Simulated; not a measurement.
## How well the gap of LiBH4 (Ama2) can be computed

Wanted: the gap of LiBH4 (Ama2) by functionals, hybrids and G0W0, carried to the basis limit, with what remains uncertain.

Main program and level: unnamed code; density functionals, hybrids, G0W0, plane waves, PAW.

**1. The structure**

The structure is orthorhombic, space group Ama2 (No. 40). The conventional cell has a = 6.395 Å, b = 5.632 Å, c = 5.579 Å, α = 90.00°, β = 90.00°, γ = 90.00°. Nearest to Li lie 8 H at 2.04 to 2.24 Å and 4 B at 2.52 to 2.58 Å. Nearest to B lie 4 H at 1.22 to 1.23 Å and 4 Li at 2.52 to 2.58 Å. H has 1 B at 1.23 Å and 3 H at 1.98 to 2.03 Å and 1 Li at 2.09 Å nearest. Nearest to H lie 1 B at 1.22 Å. Nearest to H lie 1 B at 1.22 Å and 4 H at 1.92 to 2.06 Å and 2 Li at 2.04 Å. Farther neighbours are not listed.

The cell and positions are those that the Materials Project relaxed with its own functionals (PBE, PBE+U or r2SCAN), kept fixed. At the settings of the band run the largest force is still 0.09 eV/Å. The default PAW set here is soft_2. Its files were made with PBE.

**2. PBE bands**

Levels along a band path, at the cheap level, show where the edges lie and whether the meshes to come will hold them.

This step: DFT, PBE, plane waves, PAW.

File input.yaml:

```yaml
crystal:
  lattice:
    - [6.395167, 0.0, 0.0]
    - [0.0, 2.815843, 2.789496]
    - [0.0, -2.815843, 2.789496]
  atoms:
    - { symbol: Li, position: [0.5, 0.005481, 0.005481] }
    - { symbol: Li, position: [0.0, 0.005481, 0.005481] }
    - { symbol: B, position: [0.75, 0.514749, 0.981264] }
    - { symbol: B, position: [0.25, 0.981264, 0.514749] }
    - { symbol: H, position: [0.594836, 0.52733, 0.163225] }
    - { symbol: H, position: [0.405164, 0.163225, 0.52733] }
    - { symbol: H, position: [0.905164, 0.52733, 0.163225] }
    - { symbol: H, position: [0.094836, 0.163225, 0.52733] }
    - { symbol: H, position: [0.75, 0.738911, 0.773245] }
    - { symbol: H, position: [0.25, 0.773245, 0.738911] }
    - { symbol: H, position: [0.75, 0.256414, 0.810946] }
    - { symbol: H, position: [0.25, 0.810946, 0.256414] }
kpoints:
  mp_grid: { grid: [4, 6, 6] }
  band_path:
    path:
      - [[0.0, 0.0, 0.0], [0.0, 0.5, -0.5], [0.0, 0.5046564633582, -0.4953435366418]]
      - [[0.0, 0.4953435366418, 0.4953435366418], [0.0, 0.0, 0.0], [0.5, 0.0, 0.0], [0.5, 0.4953435366418, 0.4953435366418]]
      - [[0.5, 0.5046564633582, -0.4953435366418], [0.5, 0.5, -0.5], [0.0, 0.5, -0.5]]
      - [[0.0, 0.0, 0.0], [0.0, 0.5, 4.754149027527e-18], [0.5, 0.5, 4.754149027527e-18], [0.5, 0.0, 0.0], [0.5, 0.5, -0.5]]
    npoints: 10
hamiltonian:
  xc: pbe
scf:
  occupations: { method: fermi_dirac, width: 0.02 }
  n_extra_bands: 8
output:
  eigenvalues: true
  forces: true
  stress: true
  write_density: true
  write_potential: true
  elf: true
  volumetric_format: npy
```

Run with:

```console
$ dft run input.yaml --threads 3 --pin off --max-ram 64512MiB --backend cuda --events-out ev --progress --plain --runs-dir out --devices 1 --max-vram 24GiB  # rebuilt from the run's record
```

Numbers of over 12 decimals in the logs are rounded to 6 here.

The log of the run:

```text
scf.n_extra_bands = 8 over 10 filled bands (N_el = 20.0): the run solves 18 bands
GPUs: using 1 of 1 available (devices: 1).
Engine: dft, x86_64-unknown-linux-gnu
Pseudopotentials: kind: paw
Pseudopotential: Li, paw, valence charge 3, recommended cutoff 420 eV (normal), Li.paw
Pseudopotential: B, paw, valence charge 3, recommended cutoff 420 eV (normal), B.paw
Pseudopotential: H, paw, valence charge 1, recommended cutoff 420 eV (normal), H.paw
Functional definition: PBE
  parameter kappa = 0.804
  parameter beta = 0.066725
  exchange = pbe_x(kappa = kappa, mu = beta*pi^2/3)
  correlation = pbe_c(beta = beta)
device memory: the entry about to start is reckoned to put 1.8 GiB on a device that reports 71.3 GiB free (of which the cap on the GPU budget leaves the run 24.0 GiB)
GPU FFT provider: cuFFT
GPU libraries: cuBLAS 13.8.2, cuFFT 12.4.0, cuSOLVER 12.3.4
Crystal: 12 atoms, lattice volume = 100.465 Å³
Basis set: ecut = 420 eV, 1981 PW (Γ), exchange–correlation on 90×54×54 points (8 copies of the dense FFT grid, shifted against one another)
Bands: 18, of which v1, the nominal top of the filled ones, is band 10 counted from 1 (9 counted from 0)
Symmetry: 4 space group operations
Space group: Ama2 (ITA 40), of the structure as read, at distance tolerance 4.6e-5 Å
k-points: 39 of 144 (time reversal used)
Non-local potential: Li, projectors of the file, l = 0: 3, l = 1: 2, l = 2: 1
Non-local potential: B, projectors of the file, l = 0: 2, l = 1: 2, l = 2: 1
Non-local potential: H, projectors of the file, l = 0: 2, l = 1: 1
PAW form: soft (Blöchl's): semilocal exchange-correlation on the pseudo side does not see the compensation charge
PAW one-centre angular grid: Li, 110 points (default); XC on 64 Gauss nodes
PAW one-centre angular grid: B, 110 points (default); XC on 64 Gauss nodes
PAW one-centre angular grid: H, 110 points (default); XC on 64 Gauss nodes
Initial density: superposition of atomic densities (neutral atoms: chi_scale 0, normalization atom), corrected by the library's trained network
Initial wavefunctions: pseudopotential atomic-orbital guess
GPU buffer pool allocated for 32805 grid points (all kernels)
GPU transforms: local potential and band sums: pruned to the plane-wave sphere, on 45×27×27
Functional: x = pbe(κ = 0.804, μ = 0.219515), c = pbe(β = 0.066725)
SCF iter   1: F=—  HF=-851.975752 eV  |F-HF|=—  |Δ(HF+E_count)|=         —  Δρ=1.10e-3  dr2=8.16e-4  ethr=1.77e-3  ⟨swp⟩=7.6  Hψ=4322  notcnv=0
preconditioner: auto → none  [insulator: Δε(μ)=5.417 eV  Ē_g=11.505 eV  σ=0.020 eV  W_gap=1.00  n_scr=16 (ndim 8)  ℏωp=14.8 eV  f_vac=0.017  D(μ)=0.00/eV (n_scr^D=0)  ε∞_Penn≈2.7]
SCF iter   2: F=—  HF=-851.976314 eV  |F-HF|=—  |Δ(HF+E_count)|=   5.62e-4  Δρ=4.94e-4  dr2=1.52e-4  ethr=4.08e-6  ⟨swp⟩=2.9  Hψ=1592  notcnv=0  defer=116
SCF iter   3: F=—  HF=-851.976578 eV  |F-HF|=—  |Δ(HF+E_count)|=   2.64e-4  Δρ=1.43e-4  dr2=1.97e-5  ethr=7.58e-7  ⟨swp⟩=2.0  Hψ=1081  notcnv=0  defer=116
SCF iter   4: F=—  HF=-851.976663 eV  |F-HF|=—  |Δ(HF+E_count)|=   8.52e-5  Δρ=2.32e-5  dr2=3.28e-7  ethr=9.86e-8  ⟨swp⟩=2.0  Hψ=898  notcnv=0  defer=116
iter 5 did not close the SCF: its close was put off for the readings that it lacked (scf_convergence_deferred on its scf_iter line)
SCF iter   5: F=-851.976664 eV  HF=-851.976664 eV  |F-HF|=5.32e-8  |Δ(HF+E_count)|=   1.09e-6  Δρ=4.85e-6  dr2=1.31e-8  ethr=1.64e-9  ⟨swp⟩=2.0  Hψ=898  notcnv=0  defer=116
SCF iter   6: F=-851.976664 eV  HF=-851.976664 eV  |F-HF|=1.16e-9  |Δ(HF+E_count)|=   5.89e-8  Δρ=7.53e-7  dr2=4.29e-10  ethr=6.54e-11  ⟨swp⟩=7.7  Hψ=3848  notcnv=0
SCF 1 converged in 6 iterations: F = -851.976664 eV  dr2 = 4.29e-10
[...]
device memory: the entry about to start is reckoned to put 2.3 GiB on a device that reports 70.0 GiB free (of which the cap on the GPU budget leaves the run 24.0 GiB)
NSCF: frozen V_eff on 114 k-points, pencils in batches of 32, up to order 80
SCF converged after 6 iterations
Free energy (F): -851.976664 eV
Harris-Foulkes:  -851.976664 eV  (|F-HF|=1.16e-9)
Internal energy: -851.976664 eV  (E = F + TS)
E sigma→0 (E₀):  -851.976664 eV
Fermi energy:    0.628606 eV
--- Per-component energies (eV) ---
  E_band       = -255.051698
  E_kinetic    = 254.959306
  E_local      = -568.638635  (includes V_loc(G=0)·N_el)
  E_nonlocal   = -30.747056
  E_hartree    = 162.375971
  E_xc         = -159.402901
  E_vxc        = -198.719407  (∫ρ·V_xc dr)
  E_paw        = -203.947392  (= ΣΔE_a)
  E_vpaw       = -36.647570  (= ΣTr[D̂ρ^β])
  E_aug_tail   = -0.010419  (compensation charges beyond the density's cutoff)
  E_ewald      = -306.565537
  E_smearing   = -0.000000  (= −TS)
  E_closure    = -0.000000  (closes the sum)
  Σ components = -851.976664   (vs F -851.976664, Δ=0.00e0)
--- Forces (eV/Å), atoms counted from 1 ---
  atom   1  Li    -0.00000000     0.00000000    -0.07452979
  atom   2  Li    -0.00000000     0.00000000    -0.07452979
  atom   3  B      0.00000000    -0.08401612     0.03959590
  atom   4  B     -0.00000000     0.08401612     0.03959590
  atom   5  H      0.00069285     0.01637856    -0.01035325
  atom   6  H     -0.00069285    -0.01637856    -0.01035325
  atom   7  H     -0.00069285     0.01637856    -0.01035325
  atom   8  H      0.00069285    -0.01637856    -0.01035325
  atom   9  H      0.00000000     0.03965282     0.02061746
  atom  10  H      0.00000000    -0.03965282     0.02061746
  atom  11  H      0.00000000    -0.00159059     0.03502953
  atom  12  H      0.00000000     0.00159059     0.03502953
  max |Σ_I F_I| component: 1.32e-5 eV/Å
--- Stress (GPa, compression-positive) ---
       -0.418272      -0.000000      -0.000000
       -0.000000       0.627266      -0.000000
       -0.000000      -0.000000       0.329796
  P = ⅓ Tr σ = 0.1796 GPa (1.796 kbar)
--- Band table (eV; the first three rows and the last of 39) ---
  k-point 0: bands = [... 6 lower, -2.9124, -2.3310, -2.2571, -2.1812, 4.2102, 5.2116, 6.4666, 6.6496, ... 4 higher]
  k-point 1: bands = [... 6 lower, -2.9291, -2.5483, -2.4520, -2.1287, 4.5427, 5.5768, 6.5258, 6.8846, ... 4 higher]
  k-point 2: bands = [... 6 lower, -3.5669, -2.7698, -2.5037, -2.0935, 5.1431, 6.2461, 6.2665, 6.8114, ... 4 higher]
  k-point 38: bands = [... 6 lower, -3.5638, -3.5638, -3.0316, -3.0316, 4.1148, 4.1148, 6.6769, 6.6769, ... 4 higher]
```

The job ended after 3.2 s (1 × NVIDIA H100 80GB HBM3 (shared by 3 runs) with 3 threads of AMD EPYC 7R13 (Zen 3), shared host; peak memory 1 GiB; 4.3 s of CPU time).

Reading the cycles: dr2 is the Hartree energy of the density residual (eV), the measure of convergence; HF is the Harris–Foulkes estimate of the energy, which meets the free energy F at convergence.

Numbers from this step:

* pressure: 0.1796 GPa
* filled bands: 10
* gap: 5.408 eV
* valence top at: k = (0.000, 0.000, 0.333)
* conduction bottom at: Y
* least direct gap: 6.205 eV

The gap is indirect, with the least direct gap 0.80 eV higher.

Electronic bands along the path, in eV, zero at the top of the highest nominally filled band:

| point | band 7 | band 8 | band 9 | band 10 | band 11 | band 12 | band 13 | band 14 |
| --- | --- | --- | --- | --- | --- | --- | --- | --- |
| Γ | -0.82 | -0.24 | -0.16 | -0.09 | 6.30 | 7.31 | 8.56 | 8.74 |
| halfway | -1.22 | -0.88 | -0.64 | -0.58 | 6.67 | 7.75 | 8.01 | 9.27 |
| Y | -1.84 | -1.16 | -1.09 | -0.80 | 5.41 | 5.67 | 7.00 | 9.03 |
| halfway | -1.84 | -1.16 | -1.09 | -0.80 | 5.41 | 5.67 | 7.00 | 9.03 |
| F0 | -1.84 | -1.16 | -1.09 | -0.80 | 5.41 | 5.67 | 7.01 | 9.03 |
| jump to Δ0 | -1.84 | -1.16 | -1.09 | -0.80 | 5.41 | 5.67 | 7.01 | 9.03 |
| halfway | -1.60 | -0.95 | -0.68 | -0.34 | 7.12 | 7.30 | 8.17 | 9.49 |
| Γ | -0.82 | -0.24 | -0.16 | -0.09 | 6.30 | 7.31 | 8.56 | 8.74 |
| halfway | -0.81 | -0.52 | -0.23 | -0.16 | 6.52 | 7.54 | 8.37 | 9.15 |
| Z | -0.84 | -0.84 | -0.29 | -0.29 | 7.14 | 7.14 | 9.00 | 9.00 |
| halfway | -1.19 | -1.19 | -0.36 | -0.36 | 7.49 | 7.49 | 8.30 | 8.30 |
| B0 | -1.47 | -1.47 | -0.94 | -0.94 | 6.21 | 6.21 | 8.77 | 8.77 |
| jump to G0 | -1.47 | -1.47 | -0.94 | -0.94 | 6.21 | 6.21 | 8.77 | 8.77 |
| halfway | -1.47 | -1.47 | -0.94 | -0.94 | 6.21 | 6.21 | 8.77 | 8.77 |
| T | -1.47 | -1.47 | -0.94 | -0.94 | 6.21 | 6.21 | 8.77 | 8.77 |
| halfway | -1.74 | -1.22 | -1.03 | -0.86 | 5.73 | 5.92 | 7.49 | 9.40 |
| Y | -1.84 | -1.16 | -1.09 | -0.80 | 5.41 | 5.67 | 7.00 | 9.03 |
| jump to Γ | -0.82 | -0.24 | -0.16 | -0.09 | 6.30 | 7.31 | 8.56 | 8.74 |
| halfway | -1.11 | -0.50 | -0.49 | -0.01 | 6.92 | 8.02 | 8.47 | 9.16 |
| S | -1.56 | -0.94 | -0.29 | -0.02 | 7.72 | 8.31 | 8.42 | 8.56 |
| halfway | -1.03 | -0.77 | -0.27 | -0.06 | 7.39 | 7.77 | 8.38 | 8.83 |
| R | -0.76 | -0.57 | -0.21 | -0.14 | 6.99 | 7.71 | 8.29 | 8.58 |
| halfway | -0.97 | -0.66 | -0.23 | -0.20 | 7.34 | 7.70 | 8.52 | 8.80 |
| Z | -0.84 | -0.84 | -0.29 | -0.29 | 7.14 | 7.14 | 9.00 | 9.00 |
| halfway | -1.02 | -1.02 | -0.54 | -0.54 | 7.46 | 7.46 | 8.47 | 8.47 |
| T | -1.47 | -1.47 | -0.94 | -0.94 | 6.21 | 6.21 | 8.77 | 8.77 |

Electrostatic potential energy in the bc plane of the conventional cell at fractional x = 0.250, with atoms of B and H within 0.2 Å of it. With pseudopotentials it is smooth inside the atoms' cores, unlike the true potential.

Ten even steps from '_' (-50 eV) to '@' (5 eV), each cell a mean:
```
@@@@@@@@@@@@@@@@@@@@@@@@##%%@@@@
@@@@%%####%%@@@@@@@@@@@@@@@@@@@@
++##**::::**@@@@@@@@@@@@@@@@@@%%
__++--____==%%@@@@@@@@@@@@@@@@**
**%%++....++%%@@@@@@@@@@@@@@@@%%
@@@@%%**++##@@@@@@@@@@@@@@@@@@@@
@@@@@@##..++@@@@@@@@@@@@@@@@@@@@
@@@@@@%%==**@@@@@@@@@@@@@@@@@@@@
@@@@@@@@@@@@@@@@@@@@@@%%@@@@@@@@
@@@@@@@@@@@@@@@@%%%%##++++##@@@@
@@@@@@@@@@@@@@**::**==____==%%@@
@@@@@@@@@@@@@@##--**==____==%%@@
@@@@@@@@@@@@@@@@@@@@##====##@@@@
@@@@@@@@@@@@@@@@@@@@@@##==**@@@@
@@@@@@@@@@@@@@@@@@@@@@##..++@@@@
```
Columns run along b (5.6 Å; values clipped at the 3rd and 97th percentile), rows up along c (5.6 Å), edges of the conventional cell, whose origin can differ from the input's. Atoms in or near the plane, at fractional coordinates: B at (0.73, 0.25), B at (0.23, 0.75), H at (0.52, 0.26), H at (0.02, 0.76), H at (0.78, 0.03), H at (0.28, 0.53).

Valence density in the bc plane of the conventional cell at fractional x = 0.250, with atoms of B and H within 0.2 Å of it. It is the smooth field of the valence electrons, not physical close to the nuclei.

Values in e/Å³, 15 rows by 16 columns, each cell a mean:
```
0.1 0.1 0.1 0.2 0.2 0.1 0.1 0.0 0.0 0.0 0.1 0.2 0.4 0.3 0.2 0.1
0.3 0.3 0.3 0.4 0.4 0.4 0.2 0.1 0.0 0.0 0.0 0.1 0.1 0.1 0.1 0.2
0.9 0.8 0.7 0.6 0.7 0.6 0.3 0.1 0.0 0.0 0.0 0.0 0.0 0.1 0.1 0.4
1.6 1.3 0.9 0.5 0.5 0.6 0.3 0.1 0.0 0.0 0.0 0.0 0.0 0.0 0.2 0.6
0.7 0.7 0.7 0.7 0.8 0.6 0.3 0.1 0.0 0.0 0.0 0.0 0.0 0.0 0.1 0.3
0.2 0.3 0.4 0.8 1.1 0.8 0.3 0.1 0.0 0.0 0.0 0.0 0.0 0.0 0.0 0.1
0.1 0.1 0.3 0.8 1.6 1.0 0.3 0.1 0.0 0.0 0.0 0.0 0.0 0.0 0.0 0.0
0.0 0.1 0.1 0.4 0.9 0.6 0.2 0.1 0.1 0.1 0.1 0.1 0.1 0.1 0.1 0.0
0.0 0.0 0.1 0.1 0.2 0.2 0.1 0.1 0.2 0.2 0.2 0.3 0.3 0.2 0.1 0.1
0.0 0.0 0.0 0.0 0.1 0.1 0.1 0.3 0.5 0.5 0.5 0.5 0.6 0.5 0.2 0.1
0.0 0.0 0.0 0.0 0.0 0.0 0.2 0.6 1.4 1.2 0.9 0.6 0.6 0.6 0.3 0.1
0.0 0.0 0.0 0.0 0.0 0.0 0.1 0.5 1.2 1.1 0.9 0.6 0.6 0.6 0.3 0.1
0.0 0.0 0.0 0.0 0.0 0.0 0.1 0.2 0.4 0.5 0.6 0.8 1.0 0.7 0.3 0.1
0.0 0.0 0.0 0.0 0.0 0.0 0.0 0.1 0.1 0.2 0.3 0.8 1.4 0.9 0.3 0.1
0.1 0.0 0.0 0.0 0.1 0.1 0.0 0.0 0.0 0.1 0.2 0.7 1.4 0.9 0.3 0.1
```
Columns run along b (5.6 Å), rows up along c (5.6 Å), edges of the conventional cell, whose origin can differ from the input's. Atoms in or near the plane, at fractional coordinates: B at (0.73, 0.25), B at (0.23, 0.75), H at (0.52, 0.26), H at (0.02, 0.76), H at (0.78, 0.03), H at (0.28, 0.53).

**3. LDA**

Another semilocal functional, at almost no cost, to see the spread among them.

This step: DFT, LDA, plane waves, PAW.

input.yaml: that of step 2 with these lines changed.

```diff
@@ -22,11 +22,16 @@
     path:
-      - [[0.0, 0.0, 0.0], [0.0, 0.5, -0.5], [0.0, 0.5046564633582, -0.4953435366418]]
-      - [[0.0, 0.4953435366418, 0.4953435366418], [0.0, 0.0, 0.0], [0.5, 0.0, 0.0], [0.5, 0.4953435366418, 0.4953435366418]]
-      - [[0.5, 0.5046564633582, -0.4953435366418], [0.5, 0.5, -0.5], [0.0, 0.5, -0.5]]
-      - [[0.0, 0.0, 0.0], [0.0, 0.5, 4.754149027527e-18], [0.5, 0.5, 4.754149027527e-18], [0.5, 0.0, 0.0], [0.5, 0.5, -0.5]]
-    npoints: 10
+      - [0.0, 0.0, 0.0]
+      - [0.0, 0.5, -0.5]
+      - [0.0, 0.5046564634, -0.4953435366]
+      - [0.0, 0.4953435366, 0.4953435366]
+      - [0.5, 0.0, 0.0]
+      - [0.5, 0.4953435366, 0.4953435366]
+      - [0.5, 0.5046564634, -0.4953435366]
+      - [0.5, 0.5, -0.5]
+      - [0.0, 0.0, 0.3333333333]
+    npoints: 1
 hamiltonian:
-  xc: pbe
+  xc: lda
 scf:
-  occupations: { method: fermi_dirac, width: 0.02 }
+  occupations: { method: fixed }
   n_extra_bands: 8
@@ -36,5 +41 @@
   stress: true
-  write_density: true
-  write_potential: true
-  elf: true
-  volumetric_format: npy
```

The log of the run:

```text
[...]
GPUs: using 1 of 1 available (devices: 1).
[...]
GPU FFT provider: cuFFT
GPU libraries: cuBLAS 13.8.2, cuFFT 12.4.0, cuSOLVER 12.3.4
Crystal: 12 atoms, lattice volume = 100.465 Å³
Basis set: ecut = 420 eV, 1981 PW (Γ)
Bands: 18, of which v1, the nominal top of the filled ones, is band 10 counted from 1 (9 counted from 0)
Symmetry: 4 space group operations
[...]
k-point 0: bands = [... 6 lower, -3.0219, -2.4077, -2.3449, -2.2714, 3.6918, 4.7473, 6.0111, 6.1878, ... 4 higher]
  k-point 1: bands = [... 6 lower, -3.0326, -2.6615, -2.5382, -2.2129, 4.0337, 5.1096, 6.0575, 6.4508, ... 4 higher]
  k-point 2: bands = [... 6 lower, -3.7081, -2.8800, -2.6079, -2.1758, 4.6520, 5.7709, 5.8045, 6.3917, ... 4 higher]
  k-point 38: bands = [... 6 lower, -3.7243, -3.7243, -3.1724, -3.1724, 3.6165, 3.6165, 6.1894, 6.1894, ... 4 higher]
[key lines of the parts left out:]
SCF converged after 6 iterations
Free energy (F): -831.322334 eV
Fermi energy:    -2.175762 eV
P = ⅓ Tr σ = -1.7301 GPa (-17.301 kbar)
```

The job ended after 2.6 s (1 × NVIDIA H100 80GB HBM3 (shared by 3 runs) with 3 threads; peak memory 0.95 GiB; 3.4 s of CPU time).

Numbers from this step:

```yaml
pressure: -1.730 GPa
gap: 4.958 eV
valence_top_at: k = (0.000, 0.000, 0.333)
conduction_bottom_at: Y
least_direct_gap: 5.804 eV
```

The gap stands −0.45 eV against PBE.

**4. PBEsol**

This step: DFT, PBEsol, plane waves, PAW.

input.yaml: that of step 3 with these lines changed.

```diff
@@ -33,3 +33,3 @@
 hamiltonian:
-  xc: lda
+  xc: pbesol
 scf:
```

The log of the run:

```text
[...]
GPUs: using 1 of 1 available (devices: 1).
[...]
GPU FFT provider: cuFFT
GPU libraries: cuBLAS 13.8.2, cuFFT 12.4.0, cuSOLVER 12.3.4
Crystal: 12 atoms, lattice volume = 100.465 Å³
Basis set: ecut = 420 eV, 1981 PW (Γ), exchange–correlation on 90×54×54 points (8 copies of the dense FFT grid, shifted against one another)
[...]
k-point 0: bands = [... 6 lower, -2.8970, -2.2970, -2.2282, -2.1543, 3.9915, 5.0180, 6.2691, 6.4945, ... 4 higher]
  k-point 1: bands = [... 6 lower, -2.9119, -2.5348, -2.4235, -2.0984, 4.3296, 5.3869, 6.3609, 6.7050, ... 4 higher]
  k-point 2: bands = [... 6 lower, -3.5740, -2.7559, -2.4846, -2.0620, 4.9412, 6.0631, 6.0924, 6.6643, ... 4 higher]
  k-point 38: bands = [... 6 lower, -3.5788, -3.5788, -3.0337, -3.0337, 3.9142, 3.9142, 6.4759, 6.4759, ... 4 higher]
[key lines of the parts left out:]
SCF converged after 6 iterations
Free energy (F): -840.067735 eV
Fermi energy:    -2.062050 eV
P = ⅓ Tr σ = -0.2626 GPa (-2.626 kbar)
```

Run time: 2.4 s. Hardware: 1 × NVIDIA H100 80GB HBM3 (shared by 3 runs) with 3 threads; peak memory 0.99 GiB; 2.6 s of CPU time.

Numbers from this step:

- pressure: -0.2626 GPa
- gap: 5.156 eV
- valence top at: k = (0.000, 0.000, 0.333)
- conduction bottom at: Y
- least direct gap: 5.982 eV

The gap stands −0.25 eV against PBE.

**5. r2SCAN**

r2SCAN sits between gradient functionals and hybrids in what it does to gaps, at little more than semilocal cost.

This step: DFT, r2SCAN, plane waves, PAW.

input.yaml: that of step 4 with these lines changed.

```diff
@@ -33,3 +33,3 @@
 hamiltonian:
-  xc: pbesol
+  xc: r2scan
 scf:
```

The log of the run:

```text
[...]
GPUs: using 1 of 1 available (devices: 1).
[...]
GPU FFT provider: cuFFT
GPU libraries: cuBLAS 13.8.2, cuFFT 12.4.0, cuSOLVER 12.3.4
Crystal: 12 atoms, lattice volume = 100.465 Å³
Basis set: ecut = 500 eV, 2563 PW (Γ), exchange–correlation on 192×120×120 points (64 copies of the dense FFT grid, shifted against one another)
[...]
k-point 0: bands = [... 6 lower, -3.2791, -2.6857, -2.6040, -2.5250, 4.3306, 5.3849, 6.7075, 7.0238, ... 4 higher]
  k-point 1: bands = [... 6 lower, -3.3015, -2.8987, -2.8081, -2.4707, 4.6705, 5.7692, 6.8632, 7.1522, ... 4 higher]
  k-point 2: bands = [... 6 lower, -3.9627, -3.1304, -2.8537, -2.4322, 5.2998, 6.4726, 6.5389, 7.0957, ... 4 higher]
  k-point 38: bands = [... 6 lower, -3.9550, -3.9550, -3.3928, -3.3928, 4.1775, 4.1775, 6.8904, 6.8904, ... 4 higher]
[key lines of the parts left out:]
SCF converged after 6 iterations
Free energy (F): -855.157214 eV
Fermi energy:    -2.432157 eV
P = ⅓ Tr σ = -0.8718 GPa (-8.718 kbar)
```

The job ended after 2.7 s (1 × NVIDIA H100 80GB HBM3 (shared by 3 runs) with 3 threads; peak memory 1.1 GiB; 3.7 s of CPU time).

Numbers from this step:

* pressure: -0.8718 GPa
* gap: 5.793 eV
* valence top at: k = (0.000, 0.000, 0.333)
* conduction bottom at: Y
* least direct gap: 6.621 eV

The gap stands +0.38 eV against PBE.

(Continued in part 2 of 3.)

[Paths, hosts, dates, memory and timing lines, banners, echoed tables and standing remarks are left out of the program output.]

[Logs are printed without paths, hosts, clocks, repeated set-up lines and the standing remarks that a program may print on its own settings, such as how far it seeks lower states.]

[Runs of the session that timed out or met a known fault of the program may be left out.]

[Cells called generated may have been cut or substituted from an entry of the Crystallography Open Database or the Materials Project.]

[Hosts, paths, dates, database ids (printed as entryN), source tags and the programs' standing remarks are cut or masked in the printed files.]
